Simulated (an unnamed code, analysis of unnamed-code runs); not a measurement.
# LaBr3 (P6_3/m), nudged elastic band: V_Br hop (3.6 Å) (q = +1)

How high is the barrier when Br changes place in LaBr3 (P6_3/m)? The case: V_Br hop (3.6 Å), charge +1, in a cell of 72 host atoms with 1 Br taken out.

Calculated with the unnamed code; plane-wave PAW DFT, PBEsol; nudged elastic band between two relaxed defect structures at fixed charge in a uniform background.

### Step 1. The starting structure

The cell holds 71 atoms: 18 La and 53 Br. Cell: a = 13.754 Å, b = 13.754 Å, c = 13.318 Å, α = 90.0°, β = 90.0°, γ = 120.0°. It derives from LaBr3 (space group P6_3/m). Nearest the centre at fractional (0.579, 0.615, 0.417): Br38 at 1.82 Å, La27 at 2.46 Å, La3 at 2.46 Å, Br44 at 3.05 Å, Br20 at 3.05 Å, Br36 at 3.16 Å, La29 at 3.65 Å, Br33 at 4.38 Å. The cell carries charge +1.

The cell's shortest repeat is 13.3 Å.

### Step 2. Relaxation of the start point, charge +1

The ends come first: from an unrelaxed start the top is counted from too high an energy, and the barrier comes out too low. Small random displacements break the symmetry of the ideal sites, so that the defect can distort if it gains by it. The charge of +1 is set by the electron count, and a uniform background keeps the cell neutral.

The input, qp1.start/input.yaml:

```yaml
crystal:
  lattice:
    - [11.9114944, 6.87710455, 0.0]
    - [-11.91149445, 6.87710447, 0.0]
    - [0.0, 0.0, 13.31769232]
  atoms:
    - { symbol: La, position: [0.0, 0.33333333, 0.25] }
    - { symbol: La, position: [0.33333333, 0.0, 0.25] }
    - { symbol: La, position: [0.66666667, 0.66666667, 0.25] }
    - { symbol: La, position: [0.0, 0.66666667, 0.08333333] }
    - { symbol: La, position: [0.33333333, 0.33333333, 0.08333333] }
    - { symbol: La, position: [0.66666667, 0.0, 0.08333333] }
    - { symbol: Br, position: [0.10461108, 0.59539604, 0.25] }
    - { symbol: Br, position: [0.43794441, 0.26206271, 0.25] }
    - { symbol: Br, position: [0.77127774, 0.92872937, 0.25] }
    - { symbol: Br, position: [0.1758817, 0.43794441, 0.08333333] }
    - { symbol: Br, position: [0.50921503, 0.10461108, 0.08333333] }
    - { symbol: Br, position: [0.84254837, 0.77127774, 0.08333333] }
    - { symbol: Br, position: [0.22872226, 0.07127063, 0.08333333] }
    - { symbol: Br, position: [0.56205559, 0.73793729, 0.08333333] }
    - { symbol: Br, position: [0.89538892, 0.40460396, 0.08333333] }
    - { symbol: Br, position: [0.15745163, 0.22872226, 0.25] }
    - { symbol: Br, position: [0.49078497, 0.89538892, 0.25] }
    - { symbol: Br, position: [0.8241183, 0.56205559, 0.25] }
    - { symbol: Br, position: [0.07127063, 0.84254837, 0.25] }
    - { symbol: Br, position: [0.40460396, 0.50921503, 0.25] }
    - { symbol: Br, position: [0.73793729, 0.1758817, 0.25] }
    - { symbol: Br, position: [0.26206271, 0.8241183, 0.08333333] }
    - { symbol: Br, position: [0.59539604, 0.49078497, 0.08333333] }
    - { symbol: Br, position: [0.92872937, 0.15745163, 0.08333333] }
    - { symbol: La, position: [0.0, 0.33333333, 0.58333333] }
    - { symbol: La, position: [0.33333333, 0.0, 0.58333333] }
    - { symbol: La, position: [0.66666667, 0.66666667, 0.58333333] }
    - { symbol: La, position: [0.0, 0.66666667, 0.41666667] }
    - { symbol: La, position: [0.33333333, 0.33333333, 0.41666667] }
    - { symbol: La, position: [0.66666667, 0.0, 0.41666667] }
    - { symbol: Br, position: [0.10461108, 0.59539604, 0.58333333] }
    - { symbol: Br, position: [0.43794441, 0.26206271, 0.58333333] }
    - { symbol: Br, position: [0.77127774, 0.92872937, 0.58333333] }
    - { symbol: Br, position: [0.1758817, 0.43794441, 0.41666667] }
    - { symbol: Br, position: [0.50921503, 0.10461108, 0.41666667] }
    - { symbol: Br, position: [0.84254837, 0.77127774, 0.41666667] }
    - { symbol: Br, position: [0.22872226, 0.07127063, 0.41666667] }
    - { symbol: Br, position: [0.56205559, 0.73793729, 0.41666667] }
    - { symbol: Br, position: [0.89538892, 0.40460396, 0.41666667] }
    - { symbol: Br, position: [0.15745163, 0.22872226, 0.58333333] }
    - { symbol: Br, position: [0.49078497, 0.89538892, 0.58333333] }
    - { symbol: Br, position: [0.8241183, 0.56205559, 0.58333333] }
    - { symbol: Br, position: [0.07127063, 0.84254837, 0.58333333] }
    - { symbol: Br, position: [0.40460396, 0.50921503, 0.58333333] }
    - { symbol: Br, position: [0.73793729, 0.1758817, 0.58333333] }
    - { symbol: Br, position: [0.26206271, 0.8241183, 0.41666667] }
    - { symbol: Br, position: [0.92872937, 0.15745163, 0.41666667] }
    - { symbol: La, position: [0.0, 0.33333333, 0.91666667] }
    - { symbol: La, position: [0.33333333, 0.0, 0.91666667] }
    - { symbol: La, position: [0.66666667, 0.66666667, 0.91666667] }
    - { symbol: La, position: [0.0, 0.66666667, 0.75] }
    - { symbol: La, position: [0.33333333, 0.33333333, 0.75] }
    - { symbol: La, position: [0.66666667, 0.0, 0.75] }
    - { symbol: Br, position: [0.10461108, 0.59539604, 0.91666667] }
    - { symbol: Br, position: [0.43794441, 0.26206271, 0.91666667] }
    - { symbol: Br, position: [0.77127774, 0.92872937, 0.91666667] }
    - { symbol: Br, position: [0.1758817, 0.43794441, 0.75] }
    - { symbol: Br, position: [0.50921503, 0.10461108, 0.75] }
    - { symbol: Br, position: [0.84254837, 0.77127774, 0.75] }
    - { symbol: Br, position: [0.22872226, 0.07127063, 0.75] }
    - { symbol: Br, position: [0.56205559, 0.73793729, 0.75] }
    - { symbol: Br, position: [0.89538892, 0.40460396, 0.75] }
    - { symbol: Br, position: [0.15745163, 0.22872226, 0.91666667] }
    - { symbol: Br, position: [0.49078497, 0.89538892, 0.91666667] }
    - { symbol: Br, position: [0.8241183, 0.56205559, 0.91666667] }
    - { symbol: Br, position: [0.07127063, 0.84254837, 0.91666667] }
    - { symbol: Br, position: [0.40460396, 0.50921503, 0.91666667] }
    - { symbol: Br, position: [0.73793729, 0.1758817, 0.91666667] }
    - { symbol: Br, position: [0.26206271, 0.8241183, 0.75] }
    - { symbol: Br, position: [0.59539604, 0.49078497, 0.75] }
    - { symbol: Br, position: [0.92872937, 0.15745163, 0.75] }
total_charge: 1
basis:
  ecutwfc: 420
  xc_grid: 2
hamiltonian:
  xc: pbesol
kpoints:
  mp_grid: { grid: [1, 1, 1], shift: [0.25, 0.25, 0.25] }
scf:
  occupations: { method: fixed }
  max_iter: 100
output:
  forces: true
relax:
  f_tol: 0.02
  max_steps: 70
  random_displacement: { amplitude: 0.03, seed: 2523 }
```

Run with:

```sh
dft run input.yaml --threads 4 --pin off --max-ram 14131MiB --backend cpu --events-out ev --progress --plain --runs-dir out
```

Numbers of over 12 decimals in the logs are rounded to 6 here.

Output:

```text
[... repeated set-up lines and file paths are left out, and long positions are rounded to six places ...]
The last accepted step is kept in <dir> (removed where the run ends without a failure and the disk answers)
Engine: dft, aarch64-unknown-linux-gnu
Pseudopotentials: kind: paw
Pseudopotential: La, paw, valence charge 11, recommended cutoff 420 eV (normal), La.paw
Pseudopotential: Br, paw, valence charge 7, recommended cutoff 420 eV (normal), Br.paw
Functional definition: PBEsol
  exchange = pbesol_x
  correlation = pbesol_c
Crystal: 71 atoms, lattice volume = 2181.880 Å³
Basis set: ecut = 420 eV, 42573 PW (Γ), exchange–correlation on 192×192×180 points (8 copies of the dense FFT grid, shifted against one another)
Bands: 355, of which v1, the nominal top of the filled ones, is band 284 counted from 1 (283 counted from 0)
Symmetry: 1 space group operations
k-points: 1
Non-local potential: La, projectors of the file, l = 0: 3, l = 1: 2, l = 2: 2, l = 3: 3
Non-local potential: Br, projectors of the file, l = 0: 2, l = 1: 2, l = 2: 2
PAW form: soft (Blöchl's): semilocal exchange-correlation on the pseudo side does not see the compensation charge
PAW frozen core: La, regenerated for the run's functional, and the local potential with it (the file was generated under x = pbe(κ = 0.804, μ = 0.219515), c = pbe(β = 0.066725))
PAW frozen core: Br, regenerated for the run's functional, and the local potential with it (the file was generated under x = pbe(κ = 0.804, μ = 0.219515), c = pbe(β = 0.066725))
PAW one-centre angular grid: La, 590 points (default); XC on 64 Gauss nodes
PAW one-centre angular grid: Br, 110 points (default); XC on 64 Gauss nodes
Initial density: superposition of atomic densities (neutral atoms scaled as one to the charged cell's electrons: chi_scale 0, normalization atom), corrected by the library's trained network
Initial wavefunctions: pseudopotential atomic-orbital guess
Functional: x = pbesol(κ = 0.804, μ = 0.123457), c = pbesol(β = 0.046)
SCF iter   1: F=—  HF=-256086.147124 eV  |F-HF|=—  |Δ(HF+E_count)|=         —  Δρ=3.68e-3  dr2=4.84e-1  ethr=1.77e-3  ⟨swp⟩=8.0  Hψ=1346  notcnv=0  defer=64
preconditioner: auto → Resta (q_TF=auto, 2.180 Å⁻¹)  ε∞=4.5  [insulator: Δε(μ)=2.375 eV  Ē_g=9.822 eV  n_scr=404 (ndim 8)  ℏωp=18.3 eV  f_vac=0.076  ε∞_Penn≈4.5]
SCF iter   2: F=—  HF=-256086.127141 eV  |F-HF|=—  |Δ(HF+E_count)|=   2.00e-2  Δρ=1.73e-3  dr2=5.63e-2  ethr=8.52e-5  ⟨swp⟩=4.0  Hψ=544  notcnv=0  defer=69
SCF iter   3: F=—  HF=-256086.152506 eV  |F-HF|=—  |Δ(HF+E_count)|=   2.54e-2  Δρ=5.80e-4  dr2=7.16e-3  ethr=9.91e-6  ⟨swp⟩=4.0  Hψ=456  notcnv=0  defer=69
SCF iter   4: F=—  HF=-256086.157336 eV  |F-HF|=—  |Δ(HF+E_count)|=   4.83e-3  Δρ=9.66e-5  dr2=5.05e-4  ethr=1.26e-6  ⟨swp⟩=4.0  Hψ=622  notcnv=0  defer=69
SCF iter   5: F=—  HF=-256086.157999 eV  |F-HF|=—  |Δ(HF+E_count)|=   6.63e-4  Δρ=4.01e-5  dr2=1.01e-4  ethr=8.89e-8  ⟨swp⟩=4.0  Hψ=580  notcnv=0  defer=69
SCF iter   6: F=—  HF=-256086.158149 eV  |F-HF|=—  |Δ(HF+E_count)|=   1.50e-4  Δρ=1.72e-5  dr2=1.73e-5  ethr=1.78e-8  ⟨swp⟩=3.0  Hψ=579  notcnv=0  defer=69
SCF iter   7: F=-256086.158192 eV  HF=-256086.158189 eV  |F-HF|=2.87e-6  |Δ(HF+E_count)|=   3.93e-5  Δρ=5.64e-6  dr2=1.52e-6  ethr=1.76e-9  ⟨swp⟩=5.0  Hψ=1225  notcnv=0
SCF 1 converged in 7 iterations: F = -256086.158192 eV  dr2 = 1.52e-6
  greatest PAW one-centre occupation: 0.972 electrons in one spin orbital (limit 2), on the La atom at site 48 (counted from 0), in its partial waves of l = 0
relax step   1: F+E_penalty+E_count = -256086.15819155 eV  Δ(F+E_penalty+E_count) = +0.000e0 eV  max|allowed force component| = 1.203e0 eV/Å  Δτ_max = 0.0000 Å  (7 SCF iters, dr2 threshold 1.00e-5 eV, accepted)
[... the SCF cycles and remarks between the steps are left out from here to the last step ...]
relax step   2: F+E_penalty+E_count = -256086.75358708 eV  Δ(F+E_penalty+E_count) = -5.954e-1 eV  max|allowed force component| = 5.066e-1 eV/Å  Δτ_max = 0.1949 Å  (7 SCF iters, dr2 threshold 9.05e-5 eV, accepted)
relax step   3: F+E_penalty+E_count = -256086.93475865 eV  Δ(F+E_penalty+E_count) = -1.812e-1 eV  max|allowed force component| = 7.686e-2 eV/Å  Δτ_max = 0.2000 Å  (6 SCF iters, dr2 threshold 1.60e-5 eV, accepted)
relax step   4: F+E_penalty+E_count = -256086.93922640 eV  Δ(F+E_penalty+E_count) = -4.468e-3 eV  max|allowed force component| = 2.689e-2 eV/Å  Δτ_max = 0.0195 Å  (6 SCF iters, accepted)
SCF iter   1: F=—  HF=-256086.940950 eV  |F-HF|=—  |Δ(HF+E_count)|=         —  Δρ=1.46e-4  dr2=8.94e-4  ethr=1.15e-6  ⟨swp⟩=5.0  Hψ=658  notcnv=0  defer=69
SCF iter   2: F=—  HF=-256086.940745 eV  |F-HF|=—  |Δ(HF+E_count)|=   2.05e-4  Δρ=6.96e-5  dr2=1.67e-4  ethr=1.57e-7  ⟨swp⟩=2.0  Hψ=593  notcnv=0  defer=69
SCF iter   3: F=—  HF=-256086.940696 eV  |F-HF|=—  |Δ(HF+E_count)|=   4.84e-5  Δρ=1.36e-5  dr2=5.11e-6  ethr=2.93e-8  ⟨swp⟩=2.0  Hψ=618  notcnv=0  defer=49
SCF iter   4: F=—  HF=-256086.939835 eV  |F-HF|=—  |Δ(HF+E_count)|=   8.61e-4  Δρ=2.84e-6  dr2=4.80e-7  ethr=9.00e-10  ⟨swp⟩=2.0  Hψ=511  notcnv=0  defer=40
SCF iter   5: F=-256086.939835 eV  HF=-256086.939835 eV  |F-HF|=1.09e-7  |Δ(HF+E_count)|=   3.86e-7  Δρ=1.21e-6  dr2=8.25e-8  ethr=1.76e-11  ⟨swp⟩=5.0  Hψ=1363  notcnv=0
SCF 5 converged in 5 iterations: F = -256086.939835 eV  dr2 = 8.25e-8
relax step   5: F+E_penalty+E_count = -256086.93983545 eV  Δ(F+E_penalty+E_count) = -6.091e-4 eV  max|allowed force component| = 2.558e-3 eV/Å  Δτ_max = 0.0056 Å  (5 SCF iters, accepted)
SCF converged after 5 iterations
Free energy (F): -256086.939835 eV
Harris-Foulkes:  -256086.939835 eV  (|F-HF|=1.09e-7)
Internal energy: -256086.939835 eV  (E = F + TS)
E sigma→0 (E₀):  -256086.939835 eV
Fermi energy:    4.573353 eV
--- Per-component energies (eV) ---
  E_band       = -2074.598661
  E_kinetic    = 10511.141141
  E_local      = -21599.192670  (includes V_loc(G=0)·N_el)
  E_nonlocal   = 5508.045534
  E_hartree    = 6738.166593
  E_xc         = -16357.378920
  E_vxc        = -8161.723796  (∫ρ·V_xc dr)
  E_paw        = -212682.527332  (= ΣΔE_a)
  E_vpaw       = -1809.205043  (= ΣTr[D̂ρ^β])
  E_aug_tail   = -0.000013  (compensation charges beyond the density's cutoff)
  E_ewald      = -28213.135666
  E_core_change = 7.941498  (= ΣΔE_core)
  E_smearing   = -0.000000  (= −TS)
  E_closure    = 0.000000  (closes the sum)
  E_deformation_potential = 12.425225  (in the stress; not in F)
  Σ components = -256086.939835   (vs F -256086.939835, Δ=0.00e0)
--- Forces (eV/Å), atoms counted from 1 ---
  atom   1  La     0.00139124     0.00194303     0.00089752
  atom   2  La     0.00021068    -0.00017200     0.00092366
  atom   3  La     0.00094738    -0.00213320     0.00182599
  [... 5 atoms left out ...]
  atom   9  Br    -0.00092039     0.00090520    -0.00055130
  [... 10 atoms left out ...]
  atom  20  Br    -0.00065769     0.00073403    -0.00041328
  [... 6 atoms left out ...]
  atom  27  La     0.00063638    -0.00205038    -0.00188864
  [... 1 atom left out ...]
  atom  29  La     0.00015157     0.00255931     0.00032469
  [... 3 atoms left out ...]
  atom  33  Br    -0.00093231     0.00069982     0.00051052
  [... 2 atoms left out ...]
  atom  36  Br     0.00183702     0.00023377     0.00010806
  [... 1 atom left out ...]
  atom  38  Br    -0.00144181     0.00046318     0.00039356
  [... 3 atoms left out ...]
  atom  42  Br    -0.00006178     0.00106850     0.00011498
  [... 1 atom left out ...]
  atom  44  Br    -0.00090883     0.00093588     0.00033091
  [... 27 atoms left out ...]
  max |Σ_I F_I| component: 1.46e-4 eV/Å
--- Relaxed structure (5 steps of the walk, 5 accepted, 0 SCFs on fresh bases) ---
  F+E_penalty+E_count = -256086.93983545 eV   max|allowed force component| = 2.558e-3 eV/Å
  atoms:
    - { symbol: La, position: [-0.001501, 0.333256, 0.249297] }
    - { symbol: La, position: [0.332767, -0.002913, 0.250056] }
    - { symbol: La, position: [0.674755, 0.678999, 0.240171] }
    [... 5 atoms left out ...]
    - { symbol: Br, position: [0.775114, 0.932894, 0.247387] }
    [... 10 atoms left out ...]
    - { symbol: Br, position: [0.419644, 0.503714, 0.265723] }
    [... 6 atoms left out ...]
    - { symbol: La, position: [0.674883, 0.679074, 0.592898] }
    [... 1 atom left out ...]
    - { symbol: La, position: [0.311224, 0.312290, 0.416575] }
    [... 3 atoms left out ...]
    - { symbol: Br, position: [0.775143, 0.932929, 0.585743] }
    [... 2 atoms left out ...]
    - { symbol: Br, position: [0.836585, 0.764374, 0.416529] }
    [... 1 atom left out ...]
    - { symbol: Br, position: [0.569634, 0.736450, 0.416557] }
    [... 3 atoms left out ...]
    - { symbol: Br, position: [0.816299, 0.560329, 0.581623] }
    [... 1 atom left out ...]
    - { symbol: Br, position: [0.419583, 0.503672, 0.567475] }
    [... 27 atoms left out ...]
```

Run time: 2.4 min. Hardware: 4 threads of Arm Neoverse V2, shared host; peak memory 3.8 GiB; 9.4 min of CPU time.

Relaxation path:

| step | energy less that of the first step (eV) | largest force component (eV/Å) |
| --- | --- | --- |
| 1 | 0.0000 | 1.2034 |
| 2 | -0.5954 | 0.5066 |
| 3 | -0.7766 | 0.0769 |
| 4 | -0.7810 | 0.0269 |
| 5 | -0.7816 | 0.0026 |

The atoms that moved most (Å, from the sites as typed, ahead of the random displacement, the mean shift of all atoms taken out):

| atom | dx | dy | dz | length |
| --- | --- | --- | --- | --- |
| Br20 | 0.240 | 0.066 | 0.211 | 0.326 |
| Br44 | 0.240 | 0.065 | -0.210 | 0.325 |
| La29 | -0.017 | -0.297 | 0.000 | 0.297 |
| La27 | -0.054 | 0.142 | 0.129 | 0.199 |
| La3 | -0.055 | 0.140 | -0.129 | 0.199 |
| Br37 | 0.015 | -0.132 | 0.000 | 0.133 |
| Br38 | 0.104 | 0.042 | 0.000 | 0.112 |
| Br16 | -0.005 | -0.079 | -0.069 | 0.105 |

Neighbours of Br38 at the end:

| atom | distance (Å) |
| --- | --- |
| La3 | 3.062 |
| La27 | 3.062 |
| La30 | 3.185 |
| Br20 | 3.455 |
| Br44 | 3.456 |
| Br36 | 3.496 |
| Br9 | 3.568 |
| Br33 | 3.568 |
| Br17 | 3.613 |
| Br41 | 3.613 |

Read from the output:

* free energy: -256086.9398 eV
* r.m.s. move of the farther half of the atoms: 0.03503 Å
* largest move from the ideal geometry of this structure, a common shift of the far atoms taken out: 0.3318 Å

The relaxation gained 0.782 eV and ended with a largest force component of 0.0026 eV/Å.

[end of part 1 of 5]

[Logs are printed without paths, hosts, clocks, repeated set-up lines and the standing remarks that a program may print on its own settings, such as how far it seeks lower states.]

[Hosts, paths, dates, database ids (printed as entryN), source tags and the programs' standing remarks are cut or masked in the printed files.]
